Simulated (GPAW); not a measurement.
# Calculated records

```json
{"subject": "BaAlGeH (P3m1): one start, several treatments of the self-energy", "lattice_ang": [[4.3448, -0.0, 0.0], [-2.1724, 3.7627, 0.0], [0.0, 0.0, 5.2161]], "atoms": [["Ba", 0.0, 0.0, 0.0], ["Al", 0.6667, 0.3333, 0.5395], ["Ge", 0.3333, 0.6667, 0.4551], ["H", 0.6667, 0.3333, 0.8703]], "method": "DFT, LDA, plane waves, PAW (and 3 further levels or steps)", "program": "GPAW 26.7.0", "settings_of_one_run": "cutoff 600 eV, GPAW PAW setups 1.2.1 data release, 3×3×2 k-mesh, nbands 297", "cost": "6 runs, 3.5 min in all on 4 MPI ranks of Arm Neoverse V2, shared host (the runs of this entry)", "notes": "The cell and positions come from the Crystallography Open Database and are kept as given unless a step says otherwise. Limits: no spin-orbit coupling. Bands and cutoff are finite, so the gap is not at the basis limit. The miss can reach some tenths of an eV and take either sign; the mesh is an error of its own. The 3×3×2 mesh is coarse for this cell, which bears on the long-range parts of exchange and screening.", "results": {"g0w0_godby_needs_plasmon_pole": "1.599 eV", "one_shot_hse06": "1.759 eV", "g0w0_extrapolated_in_the_cutoff": "1.676 eV", "one_shot_pbe0": "2.409 eV", "g0w0_full_frequency_hilbert_transform": "1.602 eV", "known_limits": "not at the basis limit; no spin-orbit coupling; coarse k mesh"}}
```

[Paths, hosts, dates, memory and timing lines, banners, echoed tables and standing remarks are left out of the program output.]

[Logs are printed without paths, hosts, clocks, repeated set-up lines and the standing remarks that a program may print on its own settings, such as how far it seeks lower states.]

[Runs of the session that timed out or met a known fault of the program may be left out.]

[Hosts, paths, dates, database ids (printed as entryN), source tags and the programs' standing remarks are cut or masked in the printed files.]
